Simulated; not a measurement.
## ReS2 (P-1): how G0W0 depends on its starting point

How much of the starting functional survives in the G0W0 gap of ReS2 (P-1)?

Main program and level: unnamed code; G0W0 on several functionals, plane waves, PAW.

In doubt: masses and optical values from hybrid runs of this build are listed as unsure (steps 3, 4), which bears on the screening that GW takes from such a start.

### Step 1. The structure

The cell holds 24 atoms: 8 Re and 16 S. Cell: a = 6.299 Å, b = 6.403 Å, c = 12.465 Å, α = 76.1°, β = 89.6°, γ = 61.2°.

The structure was relaxed with LDA. The runs that relaxed it are not among those shown. Spin-orbit coupling is left out unless a step names it. The default PAW set here is soft_2. Its files were made with PBE.

### Step 2. G0W0 on LDA

G0W0 replaces the xc potential by the self-energy, built once from these orbitals. Only a window of levels is corrected, while the sums run over the empty bands that the input names.

This step: G0W0 on LDA, plane waves, PAW.

input.yaml reads:

```yaml
crystal:
  lattice:
    - [6.2989537538, -0.0064690069, -0.0061704143]
    - [3.0875081787, 5.6095759146, 0.0084317581]
    - [0.1127224795, 3.3474890922, 12.0062549011]
  atoms:
    - { symbol: Re, position: [0.1875100552, 0.0651746713, 0.2459763082] }
    - { symbol: Re, position: [0.3124637296, 0.4347390015, 0.2540117522] }
    - { symbol: Re, position: [0.7617311051, 0.0364121193, 0.2487565415] }
    - { symbol: Re, position: [0.6875362704, 0.5652609985, 0.7459882478] }
    - { symbol: Re, position: [0.8124899448, 0.9348253287, 0.7540236918] }
    - { symbol: Re, position: [0.2617566394, 0.5364955989, 0.7487692238] }
    - { symbol: Re, position: [0.7382433606, 0.4635044011, 0.2512307762] }
    - { symbol: Re, position: [0.2382688949, 0.9635878807, 0.7512434585] }
    - { symbol: S, position: [0.9062850574, 0.7128829001, 0.1521539481] }
    - { symbol: S, position: [0.6014586977, 0.7791571105, 0.8796750014] }
    - { symbol: S, position: [0.3640404329, 0.7527485837, 0.1385838764] }
    - { symbol: S, position: [0.1446810164, 0.7217054365, 0.8943922345] }
    - { symbol: S, position: [0.355347307, 0.778372552, 0.6056207338] }
    - { symbol: S, position: [0.1359336467, 0.7471646723, 0.3614074599] }
    - { symbol: S, position: [0.6359595671, 0.2472514163, 0.8614161236] }
    - { symbol: S, position: [0.8640663533, 0.2528353277, 0.6385925401] }
    - { symbol: S, position: [0.1014236229, 0.2790804037, 0.3796592305] }
    - { symbol: S, position: [0.5936917038, 0.7870287413, 0.3478334998] }
    - { symbol: S, position: [0.0937149426, 0.2871170999, 0.8478460519] }
    - { symbol: S, position: [0.4063082962, 0.2129712587, 0.6521665002] }
    - { symbol: S, position: [0.8553189836, 0.2782945635, 0.1056077655] }
    - { symbol: S, position: [0.644652693, 0.221627448, 0.3943792662] }
    - { symbol: S, position: [0.3985413023, 0.2208428895, 0.1203249986] }
    - { symbol: S, position: [0.8985763771, 0.7209195963, 0.6203407695] }
kpoints:
  mp_grid: { grid: [4, 4, 2] }
hamiltonian:
  xc: lda
scf:
  occupations: { method: fixed }
gw:
  n_empty_bands: 588
  ecut_chi: 72
  qp_bands: [v2, c2]
  qp_kpoints: band_edges
  screening: { model: contour_deformation }
```

Command:

```
$ dft run input.yaml --threads 32 --pin off --max-ram 82944MiB --backend cuda --events-out ev --progress --plain --runs-dir out --devices 1 --max-vram 78GiB
```

Numbers of over 12 decimals in the logs are rounded to 6 here.

The log of the run:

```text
GPUs: using 1 of 1 available (devices: 1).
Engine: dft, aarch64-unknown-linux-gnu
Pseudopotentials: kind: paw
Pseudopotential: Re, paw, valence charge 15, recommended cutoff 420 eV (normal), Re.paw
Pseudopotential: S, paw, valence charge 6, recommended cutoff 420 eV (normal), S.paw
Functional definition: SPW92
  exchange = slater_x
  correlation = pw_c
[...]
Crystal: 24 atoms, lattice volume = 424.237 Å³
Basis set: ecut = 420 eV, 8317 PW (Γ)
Bands: 132, of which v1, the nominal top of the filled ones, is band 108 counted from 1 (107 counted from 0)
Symmetry: 2 space group operations
Space group: P-1 (ITA 2), of the structure as read, at distance tolerance 7.5e-5 Å
k-points: 20 of 32
Non-local potential: Re, projectors of the file, l = 0: 3, l = 1: 2, l = 2: 2, l = 3: 1
Non-local potential: S, projectors of the file, l = 0: 2, l = 1: 2, l = 2: 2
PAW form: soft (Blöchl's): semilocal exchange-correlation on the pseudo side does not see the compensation charge
PAW frozen core: Re, regenerated for the run's functional, and the local potential with it (the file was generated under x = pbe(κ = 0.804, μ = 0.219515), c = pbe(β = 0.066725))
PAW frozen core: S, regenerated for the run's functional, and the local potential with it (the file was generated under x = pbe(κ = 0.804, μ = 0.219515), c = pbe(β = 0.066725))
PAW one-centre angular grid: Re, 590 points (default); XC on 64 Gauss nodes
PAW one-centre angular grid: S, 110 points (default); XC on 64 Gauss nodes
Initial density: superposition of atomic densities (neutral atoms: chi_scale 0, normalization atom), corrected by the library's trained network
Initial wavefunctions: pseudopotential atomic-orbital guess
[...]
Functional: x = slater, c = lda
SCF iter   1: F=—  HF=-98789.445633 eV  |F-HF|=—  |Δ(HF+E_count)|=         —  Δρ=9.51e-3  dr2=3.78e-1  ethr=1.77e-3  ⟨swp⟩=5.0  Hψ=8668  notcnv=0  defer=413
preconditioner: auto → Resta (q_TF=auto, 2.438 Å⁻¹)  ε∞=8.3  [insulator: Δε(μ)=1.186 eV  Ē_g=8.207 eV  n_scr=108 (ndim 8)  ℏωp=22.2 eV  f_vac=0.026  ε∞_Penn≈8.3]
SCF iter   2: F=—  HF=-98789.402558 eV  |F-HF|=—  |Δ(HF+E_count)|=   4.31e-2  Δρ=4.61e-3  dr2=3.93e-2  ethr=1.75e-4  ⟨swp⟩=2.0  Hψ=3473  notcnv=0  defer=439
SCF iter   3: F=—  HF=-98789.399035 eV  |F-HF|=—  |Δ(HF+E_count)|=   3.52e-3  Δρ=2.42e-3  dr2=1.10e-2  ethr=1.82e-5  ⟨swp⟩=2.1  Hψ=3345  notcnv=0  defer=440
SCF iter   4: F=—  HF=-98789.398926 eV  |F-HF|=—  |Δ(HF+E_count)|=   1.09e-4  Δρ=7.53e-4  dr2=5.66e-3  ethr=5.09e-6  ⟨swp⟩=2.0  Hψ=3503  notcnv=0  defer=440
SCF iter   5: F=—  HF=-98789.398306 eV  |F-HF|=—  |Δ(HF+E_count)|=   6.19e-4  Δρ=1.93e-4  dr2=3.41e-4  ethr=2.62e-6  ⟨swp⟩=2.0  Hψ=3392  notcnv=0  defer=440
SCF iter   6: F=—  HF=-98789.398264 eV  |F-HF|=—  |Δ(HF+E_count)|=   4.27e-5  Δρ=5.07e-5  dr2=2.16e-5  ethr=1.58e-7  ⟨swp⟩=2.0  Hψ=3620  notcnv=0  defer=360
SCF iter   7: F=—  HF=-98789.398263 eV  |F-HF|=—  |Δ(HF+E_count)|=   7.39e-7  Δρ=1.88e-5  dr2=2.36e-6  ethr=1.00e-8  ⟨swp⟩=2.2  Hψ=3719  notcnv=0  defer=356
SCF iter   8: F=—  HF=-98789.398263 eV  |F-HF|=—  |Δ(HF+E_count)|=   2.64e-7  Δρ=5.32e-6  dr2=1.84e-7  ethr=1.09e-9  ⟨swp⟩=2.0  Hψ=3775  notcnv=0  defer=356
SCF iter   9: F=-98789.398263 eV  HF=-98789.398263 eV  |F-HF|=3.17e-8  |Δ(HF+E_count)|=   1.13e-8  Δρ=2.51e-6  dr2=5.12e-8  ethr=4.63e-11  ⟨swp⟩=9.2  Hψ=9607  notcnv=0
SCF 1 converged in 9 iterations: F = -98789.398263 eV  dr2 = 5.12e-8
  greatest PAW one-centre occupation: 0.999 electrons in one spin orbital (limit 2), on the Re atom at site 6 (counted from 0), in its partial waves of l = 0
[...]
NSCF: frozen V_eff on 20 k-points
the band table was solved once the SCF had ended and its energy, with any forces and stress, was formed, with the checks that follow a solve (9720 applications of the Hamiltonian). They found nothing against the state; the energy, forces and stress were not computed again (output.eigenvalues in the input reference)
[...]
NSCF: frozen V_eff on 20 k-points
G₀W₀ screening: q 1/20
[... further progress lines ...]
SCF converged after 9 iterations
Free energy (F): -98789.398263 eV
Harris-Foulkes:  -98789.398263 eV  (|F-HF|=3.17e-8)
Internal energy: -98789.398263 eV  (E = F + TS)
[...]
5   110     12.5938   -14.7666    -3.5101   -19.0950  0.7618    13.4251    13.4122  root
     6   107     10.7341   -21.0186     1.7559   -19.5773  0.7569    11.0474    11.0487  root
     6   108     10.8214   -19.6826     1.8989   -17.9675  0.7569    11.0047    11.0051  root
     6   109     12.4105   -16.3128    -3.3321   -20.5027  0.7580    13.2825    13.2683  root
     6   110     12.5910   -16.2627    -3.3434   -20.4536  0.7567    13.4537    13.4384  root
     7   107     10.7286   -20.4634     1.8301   -18.8931  0.7570    10.9875    10.9885  root
     7   108     10.7913   -20.3616     1.7636   -18.8566  0.7554    11.0490    11.0499  root
     7   109     12.4550   -16.0008    -3.2989   -20.1391  0.7592    13.3076    13.2943  root
     7   110     12.5073   -16.5098    -3.3503   -20.7217  0.7561    13.3843    13.3689  root
     8   107     10.7411   -18.8196     1.9412   -16.9901  0.7563    10.8526    10.8529  root
     8   108     10.7538   -21.2095     1.5609   -20.0106  0.7562    11.1142    11.1158  root
     8   109     12.4536   -16.2724    -3.1920   -20.2919  0.7576    13.2938    13.2810  root
     8   110     12.5309   -16.7962    -3.3952   -21.0831  0.7560    13.4391    13.4226  root
     9   107     10.7015   -21.0250     1.6494   -19.7080  0.7554    11.0325    11.0340  root
     9   108     10.8749   -20.3008     1.7312   -18.8200  0.7561    11.1245    11.1253  root
     9   109     12.4250   -16.4148    -3.2781   -20.5451  0.7570    13.2911    13.2772  root
     9   110     12.5756   -16.6335    -3.3158   -20.8168  0.7570    13.4586    13.4431  root
    10   107     10.4767   -21.2285     1.8298   -19.7334  0.7506    10.8097    10.8114  root
    10   108     10.6922   -20.0196     1.9367   -18.2803  0.7545    10.8889    10.8895  root
    10   109     12.3134   -15.1666    -3.3345   -19.3175  0.7621    13.1414    13.1298  root
    10   110     12.4399   -16.1340    -3.3563   -20.3493  0.7580    13.3130    13.2989  root
    11   107     10.5428   -21.1765     1.8823   -19.6059  0.7529    10.8531    10.8545  root
    11   108     10.7066   -20.3997     1.8711   -18.7636  0.7526    10.9408    10.9416  root
    11   109     12.3576   -15.8590    -3.3081   -20.0108  0.7597    13.2142    13.2012  root
[...]
18   107     10.4632   -19.9852     1.9583   -18.2198  0.7503    10.6556    10.6562  root
    18   108     10.5187   -20.6443     1.8401   -19.0850  0.7534    10.7983    10.7995  root
    18   109     12.4401   -16.4083    -3.2550   -20.5158  0.7576    13.3064    13.2926  root
    18   110     12.5339   -16.8282    -3.3191   -21.0300  0.7576    13.4323    13.4166  root
    19   107     10.4682   -20.8498     1.9425   -19.1777  0.7512    10.7375    10.7386  root
    19   108     10.4682   -20.8498     1.9425   -19.1777  0.7512    10.7375    10.7386  root
    19   109     12.4555   -16.3228    -3.2576   -20.4301  0.7583    13.3188    13.3052  root
    19   110     12.4555   -16.3228    -3.2576   -20.4301  0.7583    13.3188    13.3052  root
```

Elapsed: 60 s, on 1 × NVIDIA GB200 (shared by 2 runs) with 32 threads of Arm Neoverse V2, shared host; peak memory 4.9 GiB.

Reading the cycles: dr2 is the Hartree energy of the density residual (eV), the measure of convergence; HF is the Harris–Foulkes estimate of the energy, which meets the free energy F at convergence.

This step gave:

```yaml
bands_summed: 696
rpa_eps_infinity_on_this_mesh_eigenvalues: 6.384, 14.52, 15.47
plane_waves_in_the_screening_matrix: 609
q_points_in_the_mesh: 32
g0w0_gap_on_the_mesh: 1.646 eV
k_of_the_valence_top: 0, 0, 0
k_of_the_conduction_bottom: 0, 0, 0
starting_gap_on_the_mesh: 1.206 eV
z_at_the_valence_top: 0.7578
z_at_the_conduction_bottom: 0.7604
least_direct_g0w0_gap_on_the_computed_points: 1.646 eV
```

The gap on the mesh goes from 1.21 eV to 1.65 eV, a correction of +0.44 eV.

### Step 3. G0W0 on HSE06

One-shot GW remembers its start. Another functional's orbitals and levels show by how much.

This step: G0W0 on HSE06, plane waves, PAW.

input.yaml, as its differences from that of step 2:

```diff
@@ -33,3 +33,3 @@
 hamiltonian:
-  xc: lda
+  xc: hse06
 scf:
```

The log of the run:

```text
GPUs: using 1 of 1 available (devices: 1).
[...]
davidson cushion auto → on  (no smearing: the cushion is to keep the highest requested band from converging to the state above it; pin scf.eigensolver.cushion to override)
[...]
Crystal: 24 atoms, lattice volume = 424.237 Å³
Basis set: ecut = 420 eV, 8317 PW (Γ)
Bands: 132, of which v1, the nominal top of the filled ones, is band 108 counted from 1 (107 counted from 0)
[... 1 set-up line as in the run before ...]
[...]
k-points: 20 of 32
[...]
SCF iter   1: F=—  HF=-101390.651719 eV  |F-HF|=—  |Δ(HF+E_count)|=         —  Δρ=8.51e-3  dr2=2.63e-1  ethr=1.77e-3  ⟨swp⟩=7.5  Hψ=11779  notcnv=0
[...]
SCF iter   2: F=—  HF=-101390.751961 eV  |F-HF|=—  |Δ(HF+E_count)|=   1.00e-1  Δρ=8.31e-3  dr2=7.83e-1  ethr=1.22e-4  ⟨swp⟩=4.1  Hψ=7952  notcnv=0  defer=1
[...]
SCF iter   5: F=—  HF=-101390.650557 eV  |F-HF|=—  |Δ(HF+E_count)|=   1.39e-2  Δρ=7.62e-4  dr2=9.04e-4  ethr=4.75e-7  ⟨swp⟩=4.0  Hψ=13389  notcnv=0
eigensolver tolerance schedule: the retry pair's looser diagonalisation over-reported the residual by 0.14 of it (diagonalisation noise at 0.14 of the residual, at the tolerance the schedule requests for it); recorded, not acted on — ethr = c·dr2/N_el stays at c = 1.0e-1
SCF iter   6: F=-101390.651312 eV  HF=-101390.651289 eV  |F-HF|=2.34e-5  |Δ(HF+E_count)|=   7.32e-4  Δρ=2.20e-4  dr2=9.75e-5  ethr=4.19e-7  ⟨swp⟩=3.0  Hψ=6055  notcnv=0
SCF 1 stopped early in 6 iterations: F = -101390.651312 eV  dr2 = 9.75e-5
[...]
Exchange kernel: α = 0.2500, screened, ω = 0.2079 Å⁻¹, Wigner–Seitz truncation, v(0) = 1046.8447 eV·Å³, q-mesh 4×4×2, nearest image of the exchange supercell L = 24.93 Å, pair-density grid 27×27×54, without the augmentation charges, whose exchange is taken in its separable form by FFT convolution over the k-point mesh (sized by the pseudopotential files, 40×40×81 at the most), smooth part of the exact exchange by density-matrix convolution in up to 15.70 GiB of GPU memory as planned if the GPU has room (build and FFT work areas not counted)
Frozen-core exchange: fock
[...]
hybrid outer 1: dexx = +7.878e-2 eV, tail = 1.95e-4 eV
[...]
SCF 3 converged in 7 iterations: F = -101408.802812 eV  dr2 = 3.18e-8
hybrid outer 2: dexx = +1.453e-5 eV, tail = 1.68e-7 eV, Δε = 3.32e-3 eV (about 1.00e-4 eV left of the loop's levels)
[...]
5   110     13.0371   -15.7186    -3.0916   -19.3325  0.7841    13.5626    13.5594  root
     6   107     10.4494   -21.2175     1.7711   -19.9044  0.7845    10.9055    10.9074  root
     6   108     10.5112   -19.9633     1.9302   -18.4164  0.7851    10.8931    10.8946  root
     6   109     12.8486   -16.2975    -3.1626   -20.0077  0.7849    13.3996    13.3963  root
     6   110     13.0281   -16.3406    -3.1801   -20.0742  0.7836    13.5853    13.5817  root
     7   107     10.4296   -20.7630     1.8532   -19.3413  0.7847    10.8594    10.8612  root
     7   108     10.5035   -20.5670     1.8065   -19.1782  0.7838    10.9196    10.9213  root
     7   109     12.8939   -16.0507    -3.1432   -19.7352  0.7858    13.4383    13.4351  root
[...]
19   107     10.1328   -21.0837     1.9695   -19.5651  0.7795    10.5815    10.5837  root
    19   108     10.1328   -21.0837     1.9695   -19.5651  0.7795    10.5815    10.5837  root
    19   109     12.8822   -16.2333    -3.1197   -19.9043  0.7860    13.4368    13.4335  root
    19   110     12.8822   -16.2333    -3.1197   -19.9043  0.7860    13.4368    13.4335  root
```

Run time: 3.1 min. Hardware: 1 × NVIDIA GB200 (shared by 2 runs) with 32 threads; peak memory 7.1 GiB; 11 min of CPU time.

This step gave:

* bands summed: 696
* RPA ε∞ on this mesh (eigenvalues): 4.891, 10.51, 11.32
* plane waves in the screening matrix: 609
* q-points in the mesh: 32
* G0W0 gap on the mesh: 1.918 eV
* k of the valence top: 0, 0, 0
* k of the conduction bottom: 0, 0, 0
* starting gap on the mesh: 1.829 eV
* Z at the valence top: 0.7854
* Z at the conduction bottom: 0.7881
* least direct G0W0 gap on the computed points: 1.918 eV

Against the run with 4×4×2 mesh, 588 empty bands, screening to 72 eV on LDA, the gap moves by +0.27 eV, while the start moved by +0.62 eV.

### Step 4. G0W0 on PBE0

This step: G0W0 on PBE0, plane waves, PAW.

input.yaml, as its differences from that of step 3:

```diff
@@ -33,3 +33,3 @@
 hamiltonian:
-  xc: hse06
+  xc: pbe0
 scf:
```

The log of the run:

```text
GPUs: using 1 of 1 available (devices: 1).
[...]
Crystal: 24 atoms, lattice volume = 424.237 Å³
Basis set: ecut = 420 eV, 8317 PW (Γ)
Bands: 132, of which v1, the nominal top of the filled ones, is band 108 counted from 1 (107 counted from 0)
[... 1 set-up line as in the run before ...]
[...]
k-points: 20 of 32
[...]
7   107     10.0732   -20.7666     1.8037   -19.6700  0.7998    10.7766    10.7803  root
     7   108     10.1509   -20.5779     1.7581   -19.5107  0.7990    10.8383    10.8418  root
     7   109     13.2388   -16.0069    -3.0689   -19.3416  0.8013    13.5051    13.5046  root
[...]
19   107      9.7674   -21.0669     1.9138   -19.8799  0.7952    10.4900    10.4943  root
    19   108      9.7674   -21.0669     1.9138   -19.8799  0.7952    10.4900    10.4943  root
    19   109     13.2307   -16.1930    -3.0446   -19.5087  0.8015    13.5024    13.5018  root
    19   110     13.2307   -16.1930    -3.0446   -19.5087  0.8015    13.5024    13.5018  root
```

Run time: 3.4 min. Hardware: 1 × NVIDIA GB200 (shared by 2 runs) with 32 threads; peak memory 7.1 GiB.

This step gave:

```
bands summed                                 : 696
RPA ε∞ on this mesh (eigenvalues)            : 4.513, 9.199, 9.855
plane waves in the screening matrix          : 609
G0W0 gap on the mesh                         : 2.059 eV
k of the valence top                         : 0, 0, 0
k of the conduction bottom                   : 0, 0, 0
starting gap on the mesh                     : 2.494 eV
least direct G0W0 gap on the computed points : 2.059 eV
```

Against the run with 4×4×2 mesh, 588 empty bands, screening to 72 eV on HSE06, the gap moves by +0.14 eV, while the start moved by +0.66 eV.

### Step 5. The starts together

All on the 4×4×2 mesh with 588 empty bands and screening to 72 eV. Times are wall times on 1 × NVIDIA GB200 (shared by 2 runs) with 32 threads of Arm Neoverse V2, shared host, good to a factor of about two.

```csv
start,starting gap (eV),shift (eV),G0W0 gap (eV),RPA ε∞ (harmonic mean),"Z (valence, conduction)",time
LDA,1.21,+0.44,1.65,10.34,"0.76, 0.76",60 s
HSE06,1.83,+0.09,1.92,7.73,"0.79, 0.79",3.1 min
PBE0,2.49,−0.44,2.06,6.95,"0.80, 0.80",3.4 min
```

### Step 6. What came out

```yaml
g0w0_lda: 1.65 eV (start 1.21 eV)
g0w0_hse06: 1.92 eV (start 1.83 eV)
g0w0_pbe0: 2.06 eV (start 2.49 eV)
known_limits: not at the basis limit; no spin polarisation; d states lean on the start; no spin-orbit coupling
```

In words: The starting gaps span 1.29 eV and the G0W0 gaps 0.41 eV. Between LDA and PBE0, 0.41 eV of the 1.29 eV survives, 32 %. PBE0 screens less than LDA (ε∞ 6.95 against 10.34). On PBE0 the correction is negative: that start lies above its own G0W0 value. The smallest correction, +0.09 eV, is on HSE06, the start nearest to reproducing itself. Bands and cutoff are finite, so the gap is not at the basis limit. The miss can reach some tenths of an eV and take either sign; the mesh is an error of its own. The program warns that the mesh is coarse for exact exchange, which bears on the hybrid start's gap. The runs have no spin polarisation. For a closed low-spin shell that is the natural state; where a d or f shell is open it is a constraint, and the gap is then not the crystal's own. With d states at the gap, one-shot GW leans hard on its start. The many-body steps are scalar-relativistic: spin-orbit coupling is not in them.

[Paths, hosts, dates, memory and timing lines, banners, echoed tables and standing remarks are left out of the program output.]

[Logs are printed without paths, hosts, clocks, repeated set-up lines and the standing remarks that a program may print on its own settings, such as how far it seeks lower states.]

[Runs of the session that timed out or met a known fault of the program may be left out.]

[Cells called generated may have been cut or substituted from an entry of the Crystallography Open Database or the Materials Project.]

[Hosts, paths, dates, database ids (printed as entryN), source tags and the programs' standing remarks are cut or masked in the printed files.]
